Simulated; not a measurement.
**V_O (site 1) (−1) in a 88-atom cell of Li5SbO5 (C2/m)**

How does the lattice of Li5SbO5 (C2/m) respond to V_O (site 1) at charge −1, and which states lie at the filling edge? The model is a cell of 88 host atoms with 1 O taken out.

Method: plane-wave PAW DFT, PBEsol and r2SCAN; relaxation and single points of a defect supercell at fixed charge in a uniform background.

## (1) The starting structure

The cell holds 87 atoms: 40 Li, 8 Sb and 39 O. Its edges and angles: a = 10.478 Å, b = 10.478 Å, c = 11.601 Å, α = 107.4°, β = 107.4°, γ = 45.2°. It derives from Li5SbO5 (space group C2/m). Nearest the centre at fractional (0.573, 0.573, 0.413): Li67 at 1.94 Å, Li68 at 1.95 Å, Sb82 at 1.98 Å, Li80 at 2.00 Å, Li25 at 2.05 Å, Li47 at 2.05 Å, O9 at 2.77 Å, O86 at 2.82 Å. The cell carries charge −1.

The host's dielectric constants go in as inputs: (3.28, 3.42, 3.24) for the electrons alone, principal values (10.17, 11.71, 14.19) with the ions, from a response run on this crystal (DFPT, PBEsol) at that run's own cell.

The cell's shortest repeat is 8.1 Å.

The run is spin-polarised, with the moment locked to 1 μB.

## (2) Relaxing the atoms, PBEsol

Each atom starts 0.05 Å or so off its site in a random direction: a symmetric start keeps its symmetry, and would miss off-centre moves and Jahn–Teller distortions. Forces are taken at one point at (¼, ¼, ¼). The cell holds 1 electron more than the neutral one, with a uniform background that keeps it neutral on the whole. The electron count is odd, so at least one spin is unpaired; this run locks the moment at 1 μB.

Input file qm1_M1.relax/input.yaml:

```yaml
crystal:
  lattice:
    - [9.67252098, -4.02857631, -0.00426999]
    - [9.67252098, 4.02857631, -0.00426999]
    - [-3.76185093, 0.0, 10.97365032]
  atoms:
    - { symbol: Li, position: [0.14416166, 0.14416166, 0.32854629] }
    - { symbol: Li, position: [0.0, 0.0, 0.25] }
    - { symbol: Li, position: [0.34427385, 0.34427385, 0.43001391] }
    - { symbol: Li, position: [0.15572615, 0.15572615, 0.06998609] }
    - { symbol: Li, position: [0.35583834, 0.35583834, 0.17145371] }
    - { symbol: Sb, position: [0.0, 0.0, 0.0] }
    - { symbol: O, position: [0.07251339, 0.07251339, 0.41288109] }
    - { symbol: O, position: [0.25, 0.25, 0.0] }
    - { symbol: O, position: [0.42104472, 0.42104472, 0.34073076] }
    - { symbol: O, position: [0.07895528, 0.07895528, 0.15926924] }
    - { symbol: O, position: [0.42748661, 0.42748661, 0.08711891] }
    - { symbol: Li, position: [0.14416166, 0.14416166, 0.82854629] }
    - { symbol: Li, position: [0.0, 0.0, 0.75] }
    - { symbol: Li, position: [0.34427385, 0.34427385, 0.93001391] }
    - { symbol: Li, position: [0.15572615, 0.15572615, 0.56998609] }
    - { symbol: Li, position: [0.35583834, 0.35583834, 0.67145371] }
    - { symbol: Sb, position: [0.0, 0.0, 0.5] }
    - { symbol: O, position: [0.07251339, 0.07251339, 0.91288109] }
    - { symbol: O, position: [0.25, 0.25, 0.5] }
    - { symbol: O, position: [0.42104472, 0.42104472, 0.84073076] }
    - { symbol: O, position: [0.07895528, 0.07895528, 0.65926924] }
    - { symbol: O, position: [0.42748661, 0.42748661, 0.58711891] }
    - { symbol: Li, position: [0.14416166, 0.64416166, 0.32854629] }
    - { symbol: Li, position: [0.0, 0.5, 0.25] }
    - { symbol: Li, position: [0.34427385, 0.84427385, 0.43001391] }
    - { symbol: Li, position: [0.15572615, 0.65572615, 0.06998609] }
    - { symbol: Li, position: [0.35583834, 0.85583834, 0.17145371] }
    - { symbol: Sb, position: [0.0, 0.5, 0.0] }
    - { symbol: O, position: [0.07251339, 0.57251339, 0.41288109] }
    - { symbol: O, position: [0.25, 0.75, 0.0] }
    - { symbol: O, position: [0.42104472, 0.92104472, 0.34073076] }
    - { symbol: O, position: [0.07895528, 0.57895528, 0.15926924] }
    - { symbol: O, position: [0.42748661, 0.92748661, 0.08711891] }
    - { symbol: Li, position: [0.14416166, 0.64416166, 0.82854629] }
    - { symbol: Li, position: [0.0, 0.5, 0.75] }
    - { symbol: Li, position: [0.34427385, 0.84427385, 0.93001391] }
    - { symbol: Li, position: [0.15572615, 0.65572615, 0.56998609] }
    - { symbol: Li, position: [0.35583834, 0.85583834, 0.67145371] }
    - { symbol: Sb, position: [0.0, 0.5, 0.5] }
    - { symbol: O, position: [0.07251339, 0.57251339, 0.91288109] }
    - { symbol: O, position: [0.25, 0.75, 0.5] }
    - { symbol: O, position: [0.42104472, 0.92104472, 0.84073076] }
    - { symbol: O, position: [0.07895528, 0.57895528, 0.65926924] }
    - { symbol: O, position: [0.42748661, 0.92748661, 0.58711891] }
    - { symbol: Li, position: [0.64416166, 0.14416166, 0.32854629] }
    - { symbol: Li, position: [0.5, 0.0, 0.25] }
    - { symbol: Li, position: [0.84427385, 0.34427385, 0.43001391] }
    - { symbol: Li, position: [0.65572615, 0.15572615, 0.06998609] }
    - { symbol: Li, position: [0.85583834, 0.35583834, 0.17145371] }
    - { symbol: Sb, position: [0.5, 0.0, 0.0] }
    - { symbol: O, position: [0.57251339, 0.07251339, 0.41288109] }
    - { symbol: O, position: [0.75, 0.25, 0.0] }
    - { symbol: O, position: [0.92104472, 0.42104472, 0.34073076] }
    - { symbol: O, position: [0.57895528, 0.07895528, 0.15926924] }
    - { symbol: O, position: [0.92748661, 0.42748661, 0.08711891] }
    - { symbol: Li, position: [0.64416166, 0.14416166, 0.82854629] }
    - { symbol: Li, position: [0.5, 0.0, 0.75] }
    - { symbol: Li, position: [0.84427385, 0.34427385, 0.93001391] }
    - { symbol: Li, position: [0.65572615, 0.15572615, 0.56998609] }
    - { symbol: Li, position: [0.85583834, 0.35583834, 0.67145371] }
    - { symbol: Sb, position: [0.5, 0.0, 0.5] }
    - { symbol: O, position: [0.57251339, 0.07251339, 0.91288109] }
    - { symbol: O, position: [0.75, 0.25, 0.5] }
    - { symbol: O, position: [0.92104472, 0.42104472, 0.84073076] }
    - { symbol: O, position: [0.57895528, 0.07895528, 0.65926924] }
    - { symbol: O, position: [0.92748661, 0.42748661, 0.58711891] }
    - { symbol: Li, position: [0.64416166, 0.64416166, 0.32854629] }
    - { symbol: Li, position: [0.5, 0.5, 0.25] }
    - { symbol: Li, position: [0.84427385, 0.84427385, 0.43001391] }
    - { symbol: Li, position: [0.65572615, 0.65572615, 0.06998609] }
    - { symbol: Li, position: [0.85583834, 0.85583834, 0.17145371] }
    - { symbol: Sb, position: [0.5, 0.5, 0.0] }
    - { symbol: O, position: [0.75, 0.75, 0.0] }
    - { symbol: O, position: [0.92104472, 0.92104472, 0.34073076] }
    - { symbol: O, position: [0.57895528, 0.57895528, 0.15926924] }
    - { symbol: O, position: [0.92748661, 0.92748661, 0.08711891] }
    - { symbol: Li, position: [0.64416166, 0.64416166, 0.82854629] }
    - { symbol: Li, position: [0.5, 0.5, 0.75] }
    - { symbol: Li, position: [0.84427385, 0.84427385, 0.93001391] }
    - { symbol: Li, position: [0.65572615, 0.65572615, 0.56998609] }
    - { symbol: Li, position: [0.85583834, 0.85583834, 0.67145371] }
    - { symbol: Sb, position: [0.5, 0.5, 0.5] }
    - { symbol: O, position: [0.57251339, 0.57251339, 0.91288109] }
    - { symbol: O, position: [0.75, 0.75, 0.5] }
    - { symbol: O, position: [0.92104472, 0.92104472, 0.84073076] }
    - { symbol: O, position: [0.57895528, 0.57895528, 0.65926924] }
    - { symbol: O, position: [0.92748661, 0.92748661, 0.58711891] }
  host:
    repeats: [2, 2, 2]
    atoms:
      - { symbol: Li, position: [0.28832333, 0.28832333, 0.65709259] }
      - { symbol: Li, position: [0.0, 0.0, 0.5] }
      # ... 9 more atoms of the perfect host
total_charge: -1
basis:
  ecutwfc: 420
  xc_grid: 2
hamiltonian:
  xc: pbesol
kpoints:
  mp_grid: { grid: [1, 1, 1], shift: [0.25, 0.25, 0.25] }
magnetization:
  spin_polarized: true
  initial_magnetization: 1
  spin_locking: { lock_magnetization: hard }
scf:
  occupations: { method: fixed }
  max_iter: 100
output:
  forces: true
  charged_corrections:
    epsilon: [3.28, 3.42, 3.24]
    static_epsilon: [[14.06, 0.0, 0.71], [0.0, 11.71, 0.0], [0.71, 0.0, 10.3]]
    defect_position: [0.572513, 0.572513, 0.412881]
relax:
  f_tol: 0.02
  max_steps: 80
  random_displacement: { amplitude: 0.05, seed: 628 }
checkpoint:
  write: "../qm1_M1.relax.run"
  compress: false
  write_wavefunctions: true
  write_every: 100000
```

The run is started by

```console
> dft run input.yaml --threads 4 --pin off --max-ram 7536MiB --backend cpu --events-out ev --progress --plain --runs-dir out
```

Numbers of over 12 decimals in the logs are rounded to 6 here.

Output:

```text
[... repeated set-up lines and file paths are left out, and long positions are rounded to six places ...]
Engine: dft, aarch64-unknown-linux-gnu
Pseudopotentials: kind: paw
Pseudopotential: Li, paw, valence charge 3, recommended cutoff 420 eV (normal), Li.paw
Pseudopotential: Sb, paw, valence charge 15, recommended cutoff 420 eV (normal), Sb.paw
Pseudopotential: O, paw, valence charge 6, recommended cutoff 420 eV (normal), O.paw
Functional definition: PBEsol
  exchange = pbesol_x
  correlation = pbesol_c
Crystal: 87 atoms, lattice volume = 855.080 Å³
Basis set: ecut = 420 eV, 16739 PW (Γ), exchange–correlation on 144×144×160 points (8 copies of the dense FFT grid, shifted against one another)
Bands: 325, of which v1, the nominal top of the filled ones, is band 238 counted from 1 (237 counted from 0)
Symmetry: 1 space group operations
k-points: 1
Non-local potential: Li, projectors of the file, l = 0: 3, l = 1: 2, l = 2: 1
Non-local potential: Sb, projectors of the file, l = 0: 2, l = 1: 2, l = 2: 2, l = 3: 2
Non-local potential: O, projectors of the file, l = 0: 2, l = 1: 2, l = 2: 1
PAW form: soft (Blöchl's): semilocal exchange-correlation on the pseudo side does not see the compensation charge
PAW frozen core: Sb, regenerated for the run's functional, and the local potential with it (the file was generated under x = pbe(κ = 0.804, μ = 0.219515), c = pbe(β = 0.066725))
PAW frozen core: O, regenerated for the run's functional, and the local potential with it (the file was generated under x = pbe(κ = 0.804, μ = 0.219515), c = pbe(β = 0.066725))
PAW one-centre angular grid: Li, 110 points (default); XC on 64 Gauss nodes
PAW one-centre angular grid: Sb, 590 points (default); XC on 64 Gauss nodes
PAW one-centre angular grid: O, 110 points (default); XC on 64 Gauss nodes
Initial density: superposition of atomic densities (chi_scale 0.1, normalization cell, long waves kept (reshape's long-wave potential 0.33 eV rms))
Starting moments: Σ|m| = 1 μB on 87 of 87 sites
Initial wavefunctions: pseudopotential atomic-orbital guess
Functional: x = pbesol(κ = 0.804, μ = 0.123457), c = pbesol(β = 0.046)
SCF iter   1: F=—  HF=-81327.680197 eV  |F-HF|=—  |Δ(HF+E_count)|=         —  Δρ=3.64e-2 (↑3.50e-2 ↓3.64e-2)  dr2=5.35e1  dr2_m=4.20e-2  M=1.000 μB ∫|m|=1.029 μB  β_m=0.30  ethr=3.10e-3  ⟨swp⟩=4.0  Hψ=2030  notcnv=0  defer=166
preconditioner: auto → Resta (q_TF=auto, 2.474 Å⁻¹)  ε∞=3.1  [insulator: Δε(μ)=0.291 eV  Ē_g=15.485 eV  n_scr=210 (ndim 8)  ℏωp=22.5 eV  f_vac=0.000  ε∞_Penn≈3.1]
spin=Collinear: Resta preconditioning applied to the charge; magnetization (m = ρ↑ − ρ↓) channel mixes plain (no charge-response kernel on spin).
SCF iter   2: F=—  HF=-81317.701240 eV  |F-HF|=—  |Δ(HF+E_count)|=    9.98e0  Δρ=2.44e-2 (↑2.29e-2 ↓2.44e-2)  dr2=2.02e1  dr2_m=1.90e-2  M=1.000 μB ∫|m|=1.029 μB  β_m=0.51  ethr=3.10e-3  ⟨swp⟩=2.0  Hψ=834  notcnv=0  defer=166
SCF iter   3: F=—  HF=-81312.338543 eV  |F-HF|=—  |Δ(HF+E_count)|=    5.36e0  Δρ=8.61e-3 (↑8.61e-3 ↓8.25e-3)  dr2=3.09e0  dr2_m=2.13e-2  M=1.000 μB ∫|m|=1.055 μB  β_m=0.54  ethr=3.10e-3  ⟨swp⟩=2.0  Hψ=859  notcnv=0  defer=167
SCF iter   4: F=—  HF=-81311.883911 eV  |F-HF|=—  |Δ(HF+E_count)|=   4.55e-1  Δρ=3.65e-3 (↑3.65e-3 ↓2.79e-3)  dr2=5.26e-1  dr2_m=7.21e-3  M=1.000 μB ∫|m|=1.070 μB  β_m=0.57  ethr=6.51e-4  ⟨swp⟩=3.0  Hψ=973  notcnv=0  defer=170
SCF iter   5: F=—  HF=-81311.859158 eV  |F-HF|=—  |Δ(HF+E_count)|=   2.48e-2  Δρ=1.81e-3 (↑1.81e-3 ↓1.50e-3)  dr2=1.40e-1  dr2_m=1.38e-3  M=1.000 μB ∫|m|=1.073 μB  β_m=0.68  ethr=1.11e-4  ⟨swp⟩=2.5  Hψ=682  notcnv=0  defer=171
SCF iter   6: F=—  HF=-81311.879965 eV  |F-HF|=—  |Δ(HF+E_count)|=   2.08e-2  Δρ=1.50e-3 (↑1.50e-3 ↓1.02e-3)  dr2=6.05e-2  dr2_m=1.30e-3  M=1.000 μB ∫|m|=1.070 μB  β_m=0.60  ethr=2.96e-5  ⟨swp⟩=2.5  Hψ=783  notcnv=0  defer=171
SCF iter   7: F=—  HF=-81311.878353 eV  |F-HF|=—  |Δ(HF+E_count)|=   1.61e-3  Δρ=3.09e-4 (↑3.09e-4 ↓2.91e-4)  dr2=4.07e-3  dr2_m=4.45e-5  M=1.000 μB ∫|m|=1.070 μB  β_m=0.70  ethr=1.27e-5  ⟨swp⟩=2.5  Hψ=784  notcnv=0  defer=171
SCF iter   8: F=—  HF=-81311.880410 eV  |F-HF|=—  |Δ(HF+E_count)|=   2.06e-3  Δρ=1.73e-4 (↑1.73e-4 ↓1.69e-4)  dr2=1.03e-3  dr2_m=3.50e-6  M=1.000 μB ∫|m|=1.070 μB  β_m=0.71  ethr=8.57e-7  ⟨swp⟩=2.0  Hψ=951  notcnv=0  defer=171
SCF iter   9: F=—  HF=-81311.881013 eV  |F-HF|=—  |Δ(HF+E_count)|=   6.03e-4  Δρ=7.58e-5 (↑7.58e-5 ↓7.33e-5)  dr2=1.84e-4  dr2_m=1.00e-6  M=1.000 μB ∫|m|=1.071 μB  β_m=0.68  ethr=2.17e-7  ⟨swp⟩=2.0  Hψ=799  notcnv=0  defer=171
SCF iter  10: F=—  HF=-81311.881049 eV  |F-HF|=—  |Δ(HF+E_count)|=   3.66e-5  Δρ=3.16e-5 (↑3.16e-5 ↓3.06e-5)  dr2=3.11e-5  dr2_m=1.09e-7  M=1.000 μB ∫|m|=1.071 μB  β_m=0.69  ethr=3.86e-8  ⟨swp⟩=2.0  Hψ=793  notcnv=0  defer=171
SCF iter  11: F=-81311.881062 eV  HF=-81311.881061 eV  |F-HF|=1.25e-6  |Δ(HF+E_count)|=   1.18e-5  Δρ=1.05e-5 (↑1.04e-5 ↓1.05e-5)  dr2=3.65e-6  dr2_m=1.26e-8  M=1.000 μB ∫|m|=1.071 μB  ethr=2.11e-9  ⟨swp⟩=3.5  Hψ=1449  notcnv=0
SCF 1 converged in 11 iterations: F = -81311.881062 eV  dr2 = 3.65e-6
  greatest PAW one-centre occupation: 1.000 electrons in one spin orbital (limit 2), on the Li atom at site 68 (counted from 0), in its partial waves of l = 0
[...]
relax step   6: F+E_penalty+E_count = -81314.14840344 eV  Δ(F+E_penalty+E_count) = -3.432e-2 eV  max|allowed force component| = 1.347e-1 eV/Å  Δτ_max = 0.1380 Å  (8 SCF iters, dr2 threshold 2.12e-6 eV, accepted)
relax step   7: F+E_penalty+E_count = -81314.15635240 eV  Δ(F+E_penalty+E_count) = -7.949e-3 eV  max|allowed force component| = 4.981e-2 eV/Å  Δτ_max = 0.0468 Å  (6 SCF iters, dr2 threshold 6.95e-6 eV, accepted)
relax step   8: F+E_penalty+E_count = -81314.15829915 eV  Δ(F+E_penalty+E_count) = -1.947e-3 eV  max|allowed force component| = 2.660e-2 eV/Å  Δτ_max = 0.0252 Å  (8 SCF iters, accepted)
relax step   9: F+E_penalty+E_count = -81314.15872075 eV  Δ(F+E_penalty+E_count) = -4.216e-4 eV  max|allowed force component| = 2.240e-2 eV/Å  Δτ_max = 0.0163 Å  (8 SCF iters, accepted)
[...]
relax step  10: F+E_penalty+E_count = -81314.15901959 eV  Δ(F+E_penalty+E_count) = -2.988e-4 eV  max|allowed force component| = 9.871e-3 eV/Å  Δτ_max = 0.0074 Å  (7 SCF iters, accepted)
NSCF: frozen V_eff on 1 k-points
the band table was solved once a step of the walk had ended and its energy, with any forces and stress, was formed, with the checks that follow a solve (2992 applications of the Hamiltonian). They found nothing against the state; [...]
SCF converged after 7 iterations
Stability checked in part: among states of this total moment the steps that led to this state did not find it unstable. No probe was made; neither looks for a lower state of another moment (fixed_total_moment; see scf.lower_state_search)
Magnetization: 1.0000 μB (238.0000 up, 237.0000 down)
Absolute magnetization: 1.0551 μB (∫|ρ↑−ρ↓|, with the PAW one-centre terms)
Spin contamination: 0.0002 ħ² per cell (⟨S²⟩ above its minimum at these occupations)
Per-site moments (μB) at R_I (Å): [(0.000745637, 0.801225), (0.00036013, 0.813980), (0.000395383, 0.827985), [... 84 left out ...]
Free energy (F): -81314.159020 eV
Harris-Foulkes:  -81314.159020 eV  (|F-HF|=1.50e-9)
Internal energy: -81314.159020 eV  (E = F + TS)
E sigma→0 (E₀):  -81314.159020 eV
Fermi energy:    8.353166 (↑ 8.353166, ↓ 6.054230) eV
--- Per-component energies (eV) ---
  E_band       = -5067.855589
  E_kinetic    = 9470.151395
  E_local      = -35706.668606  (includes V_loc(G=0)·N_el)
  E_nonlocal   = 3545.579158
  E_hartree    = 14296.681410
  E_xc         = -4418.864639
  E_vxc        = -5043.128664  (∫ρ·V_xc dr)
  E_paw        = -42793.781142  (= ΣΔE_a)
  E_vpaw       = -5927.250348  (= ΣTr[D̂ρ^β])
  E_aug_tail   = 0.095914  (compensation charges beyond the density's cutoff)
  E_ewald      = -25711.383595
  E_core_change = 4.031085  (= ΣΔE_core)
  E_smearing   = -0.000000  (= −TS)
  E_closure    = 0.000000  (closes the sum)
  E_deformation_potential = -16.365089  (in the stress; not in F)
  Σ components = -81314.159020   (vs F -81314.159020, Δ=0.00e0)
--- Forces (eV/Å), atoms counted from 1 ---
  atom   1  Li    -0.00108540    -0.00087302    -0.00119036
  atom   2  Li     0.00126520     0.00026453     0.00035494
  [... 6 atoms left out ...]
  atom   9  O     -0.00143779    -0.00065486     0.00027248
  [... 15 atoms left out ...]
  atom  25  Li     0.00167909     0.00051954    -0.00129203
  [... 15 atoms left out ...]
  atom  41  O     -0.00261467    -0.00726597     0.00018983
  [... 5 atoms left out ...]
  atom  47  Li    -0.00212717    -0.00016927    -0.00046218
  [... 15 atoms left out ...]
  atom  63  O     -0.00239655    -0.00361694    -0.00162198
  [... 3 atoms left out ...]
  atom  67  Li     0.00147486     0.00016615    -0.00065600
  atom  68  Li    -0.00071205    -0.00033397    -0.00010868
  [... 11 atoms left out ...]
  atom  80  Li    -0.00155551     0.00032261     0.00071869
  [... 1 atom left out ...]
  atom  82  Sb     0.00987056     0.00453133    -0.00048242
  [... 3 atoms left out ...]
  atom  86  O     -0.00099113     0.00127063     0.00342494
  [... 1 atom left out ...]
  max |Σ_I F_I| component: 4.95e-5 eV/Å
--- Charged-cell corrections in eV (Makov–Payne, q = -1.000 e, ε = [[14.060, 0.000, 0.710], [0.000, 11.710, 0.000], [0.710, 0.000, 10.300]]) ---
  F (periodic)     = -81314.159020  (uncorrected; the corrections below are reported, never added to it)
  E_corr1          = +0.174125  (monopole, q²α_M/2ε̄L, of the cell on which ε is isotropic)
  F Makov-Payne    = -81313.984894  (F + E_corr1; no measured alignment; for a localised charge, not one spread in a band: unchecked)
  no potential alignment in this run, which stands beside a crystal: run the host's input off dft write-host-input, and read the two finished runs by dft place-levels (neither reads a slab, a wire or a sheet, whose cell leaves a vacuum)
--- Band table (eV) ---
  k-point 0 ↑: bands = ["-37.8166", "-37.7837", "-37.5463", "-37.5217", [... 317 left out ...] "17.0333", "17.0508", "17.1874", "17.2892"]
  k-point 0 ↓: bands = ["-37.8146", "-37.7823", "-37.5451", "-37.5202", [... 317 left out ...] "17.0599", "17.0748", "17.2145", "17.3150"]
--- Relaxed structure (10 steps of the walk, 10 accepted, 0 SCFs on fresh bases) ---
  F+E_penalty+E_count = -81314.15901959 eV   max|allowed force component| = 9.871e-3 eV/Å
  atoms:
    - { symbol: Li, position: [0.148995, 0.143602, 0.330085] }
    - { symbol: Li, position: [0.008640, -0.007629, 0.251005] }
    [... 6 atoms left out ...]
    - { symbol: O, position: [0.406361, 0.428875, 0.330355] }
    [... 15 atoms left out ...]
    - { symbol: Li, position: [0.334241, 0.862309, 0.437332] }
    [... 15 atoms left out ...]
    - { symbol: O, position: [0.245275, 0.762129, 0.528446] }
    [... 5 atoms left out ...]
    - { symbol: Li, position: [0.868759, 0.321437, 0.433583] }
    [... 15 atoms left out ...]
    - { symbol: O, position: [0.752188, 0.243797, 0.472136] }
    [... 3 atoms left out ...]
    - { symbol: Li, position: [0.645736, 0.643772, 0.317533] }
    - { symbol: Li, position: [0.480280, 0.493742, 0.237114] }
    [... 11 atoms left out ...]
    - { symbol: Li, position: [0.667594, 0.664801, 0.595301] }
    [... 1 atom left out ...]
    - { symbol: Sb, position: [0.504255, 0.512410, 0.491712] }
    [... 3 atoms left out ...]
    - { symbol: O, position: [0.593900, 0.575022, 0.667614] }
    [... 1 atom left out ...]
```

Wall time 3.8 min (4 threads of Arm Neoverse V2, shared host); peak memory 3.2 GiB.

The steps of the relaxation:

```tsv
step	energy less that of the first step (eV)	largest force component (eV/Å)
1	0.0000	3.4180
2	-1.7227	0.8497
3	-1.9707	0.7975
4	-2.1924	0.2437
5	-2.2330	0.1508
6	-2.2673	0.1347
7	-2.2753	0.0498
8	-2.2772	0.0266
9	-2.2777	0.0224
10	-2.2780	0.0099
```

The atoms that moved most (Å, from the sites as typed, ahead of the random displacement, the mean shift of all atoms taken out):

```tsv
atom	dx	dy	dz	length
O41	-0.036	0.067	0.318	0.327
O19	0.009	-0.004	-0.314	0.314
O63	0.065	-0.035	-0.300	0.308
O84	-0.051	-0.004	0.301	0.305
Li80	0.106	-0.012	0.284	0.303
O8	-0.044	0.002	0.249	0.252
Li68	-0.204	0.053	-0.135	0.250
O73	-0.019	0.003	-0.231	0.232
```

The largest force component ends at 0.0099 eV/Å, within the tolerance of 0.02 eV/Å. The energy fell by 2.28 eV, counted from the randomly displaced start.

Neighbours of the ideal centre at the end:

```tsv
atom	distance (Å)
Sb82	1.765
Li67	2.045
Li68	2.169
Li25	2.182
Li47	2.245
Li80	2.296
O63	2.718
O9	2.836
O75	2.881
O31	2.884
O86	2.889
O53	2.894
```

(Part 1 of 2 ends here.)

[Logs are printed without paths, hosts, clocks, repeated set-up lines and the standing remarks that a program may print on its own settings, such as how far it seeks lower states.]

[Hosts, paths, dates, database ids (printed as entryN), source tags and the programs' standing remarks are cut or masked in the printed files.]

[A defect's name tells the site on which it was built; relaxed atoms can leave that site.]

[For some hosts the program warned that the k-mesh of the response run may be too coarse for force constants and the static dielectric constant; such warnings are not shown here.]
